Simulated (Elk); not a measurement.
# Electronic structure of magnetic CrCl3

Wanted: the exchange-split electronic structure of CrCl3.

Program: Elk 11.2.3 (patched build). Level of theory: PBE with U = 3.50 eV on Cr d; all-electron APW+lo, Dirac cores, scalar-relativistic bands. Results are calculated unless marked as measured.

## (1) Starting point

It takes space group R-3 (No. 148, trigonal). Conventional cell: a = 5.996 Å, b = 5.996 Å, c = 17.885 Å, α = 90.00°, β = 90.00°, γ = 120.00°. Nearest to Cr lie 6 Cl at 2.35 Å. Nearest to Cl lie 2 Cr at 2.35 Å. Farther neighbours and most contacts between anions are not listed.

The cell comes from a database of computed structures and need not be the stable phase.

## (2) The magnetic state

Bands and densities of states are read from a converged potential, so the magnetic state comes first.

This is the lowest of the starts that converged (ferro ++).

Moments are seeded by fields in the spheres (the last three columns under atoms), set against the wanted direction and reduced each loop.

File elk.in:

```
tasks
  0
  33
  73

xctype
  20

rgkmax
  7.0

nempty
  8

swidth
  0.001837

reducebf
  0.6

epsengy
  1e-05

maxscl
  100

lmaxi
  3

lmaxo
  10

lmaxapw
  10

spinpol
  .true.

sppath
  './'

avec
  5.66550291477 3.27097963298 11.26604901093
  -5.66550291477 3.27097963298 11.26604901093
  0.00000000000 -6.54195926596 11.26604901093

atoms
  2
  'Cr.in'
  2
  0.3334694100 0.3334694100 0.3334694100   0.000000 0.000000 -0.300000
  0.6665305900 0.6665305900 0.6665305900   0.000000 0.000000 -0.300000
  'Cl.in'
  6
  0.7189922000 0.0743753200 0.4306540800   0.000000 0.000000 0.000000
  0.9256246800 0.5693459200 0.2810078000   0.000000 0.000000 0.000000
  0.0743753200 0.4306540800 0.7189922000   0.000000 0.000000 0.000000
  0.5693459200 0.2810078000 0.9256246800   0.000000 0.000000 0.000000
  0.2810078000 0.9256246800 0.5693459200   0.000000 0.000000 0.000000
  0.4306540800 0.7189922000 0.0743753200   0.000000 0.000000 0.000000

ngridk
  6 6 6

dft+u
  1 1
  1 2 0.128623 0.000000

plot3d
  0 0 0
  1 0 0
  0 1 0
  0 0 1
  35 35 35
```

On the command line:

```
$ OMP_NUM_THREADS=16 elk
```

Numbers of over 12 decimals in the logs are rounded to 6 here.

The log of the run:

```text
Warning(init1): few empty states an atom for a second variation :    8.000000000
 they are its basis, with spin, DFT+U, afieldc (12 by default), in Hartree-Fock and RDMFT; 30 and more for pressures

--- INFO.OUT ---
┌─────────────────────────┐
│ Elk code version 11.2.3 │
└─────────────────────────┘

All units are atomic (Hartree, Bohr, etc.)

┌─────────────────────────────────────────────────┐
│ Ground-state run starting from atomic densities │
└─────────────────────────────────────────────────┘

Lattice vectors :
   5.665502915       3.270979633       11.26604901
  -5.665502915       3.270979633       11.26604901
   0.000000000      -6.541959266       11.26604901

Species : 1 (Cr)
 parameters loaded from : Cr.in
 name : chromium
 nuclear charge    :   -24.00000000
 electronic charge :    24.00000000
 atomic mass :    94783.09202
 muffin-tin radius :    2.291611510
 number of radial points in muffin-tin :    993
 inner part over the whole radius :   0.9993740016E-02
 number on inner part of muffin-tin    :    699
 approximate nuclear radius :   0.6987106690E-04
 number of mesh points to nuclear radius :    329
 atomic positions (lattice), magnetic fields (Cartesian) :
  1 :   0.33346941  0.33346941  0.33346941    0.00000000  0.00000000 -0.30000000
  2 :  -0.33346941 -0.33346941 -0.33346941    0.00000000  0.00000000 -0.30000000

Species : 2 (Cl)
 parameters loaded from : Cl.in
 name : chlorine
 nuclear charge    :   -17.00000000
 electronic charge :    17.00000000
 atomic mass :    64626.86550
 muffin-tin radius :    2.100643884
 number of radial points in muffin-tin :    793
 inner part over the whole radius :   0.9938128158E-02
 number on inner part of muffin-tin    :    554
 approximate nuclear radius :   0.6305718926E-04
 number of mesh points to nuclear radius :    253
 atomic positions (lattice), magnetic fields (Cartesian) :
  1 :  -0.28100780  0.07437532  0.43065408    0.00000000  0.00000000  0.00000000
  2 :  -0.07437532 -0.43065408  0.28100780    0.00000000  0.00000000  0.00000000
  3 :   0.07437532  0.43065408 -0.28100780    0.00000000  0.00000000  0.00000000
  4 :  -0.43065408  0.28100780 -0.07437532    0.00000000  0.00000000  0.00000000
  5 :   0.28100780 -0.07437532 -0.43065408    0.00000000  0.00000000  0.00000000
  6 :   0.43065408 -0.28100780  0.07437532    0.00000000  0.00000000  0.00000000

Total number of atoms per unit cell :    8
Total muffin-tin volume :    333.7872930
 ratio of muffin-tin to unit cell volume :   0.2664591300

Spin treatment :
 spin-polarised
 global magnetic field (Cartesian) :    0.000000000       0.000000000       0.000000000
 collinear magnetisation in z-direction

Number of Bravais lattice symmetries :   12
Number of crystal symmetries         :    6
Crystal has inversion symmetry
Real symmetric eigensolver will be used

k-point grid :      6     6     6
k-point offset :    0.000000000       0.000000000       0.000000000
k-point set is reduced with full crystal symmetry group
Total number of k-points :       40

Muffin-tin radius times maximum |G+k| :    7.000000000
 using average radius
Maximum |G+k| for APW functions       :    3.258260239
Maximum (1/2)|G+k|²                   :    5.308129892
Maximum |G| for potential and density :    12.00000000
Constant for pseudocharge density :    7
 order of it for each species :   14  14
 order of it for pair densities of each species (exact exchange by exxq0 0: 18) :   11   9
Radial integration step length :    1

G-vector grid sizes :     50    50    50
Number of G-vectors :    36529

Maximum angular momentum used for
 APW functions            :   10
 outer part of muffin-tin :   10
 inner part of muffin-tin :    3

Number of empty states         :     64
Total number of valence states :    200
Total number of core states    :     80

Third-order local-orbitals added for an l without core states : T
Total number of local-orbitals :     76

Exchange-correlation functional :     20     0     0
 Perdew-Burke-Ernzerhof, Phys. Rev. Lett. 77, 3865 (1996)
 gradient requirement :    1
 generalised gradient approximation (GGA)

DFT+U calculation
 fully localised limit (FLL)
 see Phys. Rev. B 52, R5467 (1995)
 species : 1 (Cr), l = 2, U =   0.12862300, J =   0.00000000

Smearing type :    3
 Fermi-Dirac
Smearing width :   0.1837000000E-02
Effective electronic temperature (K) :    580.0787206

Mixing type :    3
 Broyden mixing, J. Phys. A: Math. Gen. 17, L317 (1984)

Kohn-Sham potential initialised from atomic data

┌──────────────────────────────┐
│ Self-consistent loop started │
└──────────────────────────────┘

┌─────────────────┐
│ Loop number : 1 │
└─────────────────┘

Energies :
 Fermi                       :     0.80972974164083E-01
 sum of occupied eigenvalues :     -2812.5195165075
 electron kinetic            :      4899.2041561458
 core electron kinetic       :      4595.6130920474
 Coulomb                     :     -9505.1228137818
 Coulomb potential           :     -7380.1681246790
 nuclear-nuclear             :     -633.33498166773
 electron-nuclear            :     -10378.350270929
 Hartree                     :      1506.5624388152
 Madelung                    :     -5815.0387514423
 xc potential                :     -331.33786426524
 xc effective B-field        :    -0.294511
 external B-field            :      0.000000
 exchange                    :     -259.70829325804
 correlation                 :     -6.134420
 DFT+U                       :     0.257197
 electron entropic           :    -0.28696996347219E-04
 total energy                :     -4871.5042026087
 (external B-field energy excluded from total)

Density of states at Fermi energy :    1.083948728
 (states/Hartree/unit cell)

Estimated indirect band gap :   0.2097912092E-01
 from k-point 17 to k-point 4
Estimated direct band gap   :   0.2169234701E-01
 at k-point 4

Charges :
 core                        :    80.00000000
 valence                     :    70.00000000
 interstitial                :    13.41610856
 muffin-tins (core leakage)
  species : 1 (Cr)
   atom 1                    :    21.50364430     ( -0.2207884915E-06)
   atom 2                    :    21.50364430     ( -0.2207884915E-06)
  species : 2 (Cl)
   atom 1                    :    15.59610047     (  0.3180660348E-04)
   atom 2                    :    15.59610047     (  0.3180660348E-04)
   atom 3                    :    15.59610047     (  0.3180660348E-04)
   atom 4                    :    15.59610047     (  0.3180660348E-04)
   atom 5                    :    15.59610047     (  0.3180660348E-04)
   atom 6                    :    15.59610047     (  0.3180660348E-04)
 total in muffin-tins        :    136.5838914
 total calculated charge     :    149.9998047
 total charge                :    150.0000000
 error                       :   0.1953255651E-03

Moments :
 interstitial                :   0.8231709838
 muffin-tins
  species : 1 (Cr)
   atom 1                    :    2.468926633
   atom 2                    :    2.468926633
  species : 2 (Cl)
   atom 1                    :   0.3949896704E-01
   atom 2                    :   0.3949896704E-01
   atom 3                    :   0.3949896704E-01
   atom 4                    :   0.3949896704E-01
   atom 5                    :   0.3949896704E-01
   atom 6                    :   0.3949896704E-01
 total in muffin-tins        :    5.174847068
 total moment                :    5.998018052

[... earlier loops left out ...]

┌──────────────────┐
│ Loop number : 22 │
└──────────────────┘

Energies :
 Fermi                       :     0.68733715182623E-01
 sum of occupied eigenvalues :     -2801.9413574096
 electron kinetic            :      4909.2042287668
 core electron kinetic       :      4594.0407812352
 Coulomb                     :     -9513.6709265828
 Coulomb potential           :     -7365.7052968276
 nuclear-nuclear             :     -633.33498166773
 electron-nuclear            :     -10409.768747669
 Hartree                     :      1529.4328027537
 Madelung                    :     -5830.8182781690
 xc potential                :     -345.05523931253
 xc effective B-field        :    -0.385050
 external B-field            :      0.000000
 exchange                    :     -260.69420028845
 correlation                 :     -6.145597
 DFT+U                       :     0.351687
 electron entropic           :    -0.44510985766720E-11
 total energy                :     -4870.9548078484
 (external B-field energy excluded from total)

Density of states at Fermi energy :   0.5473702336E-07
 (states/Hartree/unit cell)

Estimated indirect band gap :   0.9928992116E-01
 from k-point 4 to k-point 16
Estimated direct band gap   :   0.1002954571
 at k-point 31

Charges :
 core                        :    80.00000000
 valence                     :    70.00000000
 interstitial                :    12.88095012
 muffin-tins (core leakage)
  species : 1 (Cr)
   atom 1                    :    22.32909599     ( -0.2207930052E-06)
   atom 2                    :    22.32909599     ( -0.2207930052E-06)
  species : 2 (Cl)
   atom 1                    :    15.41014298     (  0.3217110528E-04)
   atom 2                    :    15.41014298     (  0.3217110528E-04)
   atom 3                    :    15.41014298     (  0.3217110528E-04)
   atom 4                    :    15.41014298     (  0.3217110528E-04)
   atom 5                    :    15.41014298     (  0.3217110528E-04)
   atom 6                    :    15.41014298     (  0.3217110528E-04)
 total in muffin-tins        :    137.1190499
 total calculated charge     :    149.9998008
 total charge                :    150.0000000
 error                       :   0.1991632688E-03

Moments :
 interstitial                :   0.3749316827
 muffin-tins
  species : 1 (Cr)
   atom 1                    :    2.914899162
   atom 2                    :    2.914899162
  species : 2 (Cl)
   atom 1                    :  -0.3412143219E-01
   atom 2                    :  -0.3412143219E-01
   atom 3                    :  -0.3412143219E-01
   atom 4                    :  -0.3412143219E-01
   atom 5                    :  -0.3412143219E-01
   atom 6                    :  -0.3412143219E-01
 total in muffin-tins        :    5.625069730
 total moment                :    6.000001413

┌──────────────────────────────┐
│ Self-consistent loop stopped │
└──────────────────────────────┘

Wrote STATE.OUT
```

Elapsed: 9.7 min, on 16 threads of Arm Neoverse V2, shared host; peak memory 2.4 GiB.

Spin moment in the muffin-tin sphere by atom:

```
atom  spin moment in the muffin-tin sphere (μB)
 Cr1                                       2.91
 Cr2                                       2.91
 Cl3                                      -0.03
 Cl4                                      -0.03
 Cl5                                      -0.03
 Cl6                                      -0.03
 Cl7                                      -0.03
 Cl8                                      -0.03
```

Read from the output:

| Quantity | Value |
| --- | --- |
| density of states at the Fermi level | 2.01e-9 states/eV/cell |
| moment between the spheres | 0.3749 μB |
| magnetization | 6.000 μB |
| final state | ferromagnetic |

## (3) Bands and density of states

The potential is kept. Point names follow a standard table for this cell's lattice and can differ from other conventions. The density of states is interpolated from the levels on the mesh (so its value at the Fermi level can differ from the smeared one of the ground-state run), and the bands are solved anew along a path of special points.

elk.in, as its differences from that of step 2:

```diff
@@ -1,5 +1,5 @@
 tasks
-  0
-  33
-  73
+  10
+  20
+  15
 
@@ -50,4 +50,4 @@
   2
-  0.3334694100 0.3334694100 0.3334694100   0.000000 0.000000 -0.300000
-  0.6665305900 0.6665305900 0.6665305900   0.000000 0.000000 -0.300000
+  0.3334694100 0.3334694100 0.3334694100   0.000000 0.000000 -0.000300
+  0.6665305900 0.6665305900 0.6665305900   0.000000 0.000000 -0.000300
   'Cl.in'
@@ -68,7 +68,14 @@
 
-plot3d
-  0 0 0
-  1 0 0
-  0 1 0
-  0 0 1
-  35 35 35
+wplot
+  300 60 1
+  -0.35000 0.25000
+
+plot1d
+  7 84
+  0.00000000 0.00000000 0.00000000
+  -0.50000000 -0.50000000 -0.50000000
+  -0.50000000 -0.22286470 -0.77713530
+  -0.22286470 0.22286470 -0.50000000
+  0.00000000 0.00000000 -0.50000000
+  0.00000000 0.00000000 0.00000000
+  0.00000000 0.36143235 -0.36143235
```

On the command line:

```
$ OMP_NUM_THREADS=16 elk
```

The log of the run:

```text
┌─────────────────────────────────┐
│ Elk code version 11.2.3 started │
└─────────────────────────────────┘

Info(readinput): the functional depends on the density's gradient
 muffin-tin radial points multiplied by    2.00000
 (not where nrmtscf is given)

┌───────────────────┐
│ Current task : 10 │
└───────────────────┘
Info(checkmt): changed muffin-tin radius of species 1 (Cr) from   2.4000 to   2.2916
Info(checkmt): changed muffin-tin radius of species 2 (Cl) from   2.2000 to   2.1006

Info(writedos):
 Total density of states written to TDOS.OUT

 Partial density of states written to PDOS_Sss_Aaaaa.OUT
 for all species and atoms

 Spin-quantisation axis :    0.000000000       0.000000000       1.000000000

 Eigenvalues of a random matrix symmetrised with the site
 symmetries in the Yₗₘ basis written to ELMIREP.OUT for all
 species and atoms. Degenerate eigenvalues correspond to
 irreducible representations of each site symmetry group

 Interstitial density of states written to IDOS.OUT

 Fermi energy is at zero in plots

 DOS units are states/Hartree/unit cell

┌───────────────────┐
│ Current task : 20 │
└───────────────────┘

Info(bandstr):
 Band structure plot written to BAND.OUT

 Fermi energy is at zero in plot

 Vertex location lines written to BANDLINES.OUT

┌───────────────────┐
│ Current task : 15 │
└───────────────────┘

Warning(init1): few empty states an atom for a second variation :    8.000000000
 they are its basis, with spin, DFT+U, afieldc (12 by default), in Hartree-Fock and RDMFT; 30 and more for pressures

Info(writelsj):
 muffin-tin L, S and J expectation values written to LSJ.OUT

┌──────────────────┐
│ Elk code stopped │
└──────────────────┘
```

Wall time 1.8 min (16 threads); peak memory 5 GiB.

The electronic bands at the labelled points (eV, zero at the Fermi level; # counts the bands kept):

```
          point  up #21  up #22  up #23  up #24  down #14  down #16  down #17  down #18
              Γ   -1.44   -1.44   -1.24   -1.24     -1.65     -1.56     -1.47     -1.47
0.46 of the way   -1.48   -1.48   -1.25   -1.25     -1.94     -1.70     -1.49     -1.49
              T   -1.54   -1.54   -1.27   -1.27     -2.19     -1.77     -1.52     -1.52
        halfway   -1.56   -1.53   -1.23   -1.18     -2.23     -1.83     -1.77     -1.65
             H2   -1.50   -1.39   -1.31   -1.16     -2.06     -1.86     -1.71     -1.65
        halfway   -1.46   -1.41   -1.29   -1.16     -2.08     -1.85     -1.69     -1.64
             H0   -1.50   -1.39   -1.31   -1.16     -2.06     -1.86     -1.71     -1.65
        halfway   -1.53   -1.45   -1.24   -1.14     -2.14     -1.84     -1.66     -1.58
              L   -1.57   -1.53   -1.29   -1.09     -2.11     -1.79     -1.64     -1.47
        halfway   -1.53   -1.45   -1.36   -1.16     -2.18     -1.72     -1.55     -1.49
              Γ   -1.44   -1.44   -1.24   -1.24     -1.65     -1.56     -1.47     -1.47
        halfway   -1.52   -1.42   -1.34   -1.18     -2.14     -1.82     -1.60     -1.49
             S0   -1.46   -1.41   -1.29   -1.16     -2.08     -1.85     -1.69     -1.64
```

The density of states has structure finer than the step of the table below, so its rows give means over 1 eV, whole bins alone (the curve runs from -9.52 to 6.75 eV). Peaks (eV: height): up -4.6: 9.47, -2.4: 8.78, -1.5: 10.8, 1.7: 14.7; down 3.1: 10.4, 3.2: 11.3, 3.3: 11.0, 3.6: 15.7; Cr1 d up -3.9: 1.19, -2.9: 1.86, -2.4: 1.38, 1.7: 4.76; Cr1 d down 3.1: 3.98, 3.2: 4.43, 3.3: 4.31, 3.6: 6.06; Cl3 p up -4.6: 0.672, -2.4: 0.668, -1.5: 1.03, -1.3: 0.798.

Table of density of states by energy, zero at the Fermi level; means over each step; values in states/eV/cell:

```
energy (eV)      up    down  Cr1 d up  Cr1 d down  Cl3 p up  Cl3 p down
         -7       0       0         0           0         0           0
         -6   0.216       0    0.0123           0    0.0160           0
         -5    4.64    1.82     0.525      0.0149     0.314       0.162
         -4    4.50    5.24     0.596       0.145     0.335       0.499
         -3    5.63    4.65      1.06       0.203     0.369       0.482
         -2    5.96    6.06     0.764      0.0692     0.510       0.707
         -1    3.06   0.227     0.355     0.00112     0.288      0.0281
          0       0       0         0           0         0           0
          1       0       0         0           0         0           0
          2    4.00       0      1.28           0     0.153           0
          3       0    6.48         0        2.47         0      0.0699
          4       0    3.52         0        1.36         0      0.0641
          5       0       0         0           0         0           0
          6  0.0772  0.0314    6.5e-5      4.4e-5    8.0e-4      2.1e-4
```

## (4) Summary of results

| Property | Result |
| --- | --- |
| state | ferromagnetic |
| largest moment | 2.91 μB |

In words: Right at the Fermi level (the table gives means over its steps) the density of states is 0 states/eV a cell for spin up and 0 for spin down: a gap in both channels. Within the window shown, the centres of the Cr1 d states of the two spins lie 4.4 eV apart, a rough measure of the splitting of the spins, to which the U adds. The state is the lowest of the starts that converged. These are Kohn–Sham levels without spin–orbit coupling.

[Logs and program files are shortened in this print: banners, set-up blocks, solver, clock and traceback lines can be left out without a mark of their own.]

[Logs are printed without paths, hosts, clocks, repeated set-up lines and the standing remarks that a program may print on its own settings, such as how far it seeks lower states.]

[Hosts, paths, dates, database ids (printed as entryN), source tags and the programs' standing remarks are cut or masked in the printed files.]

[Where a cell is said to come from a database of computed structures, the database is the Materials Project.]
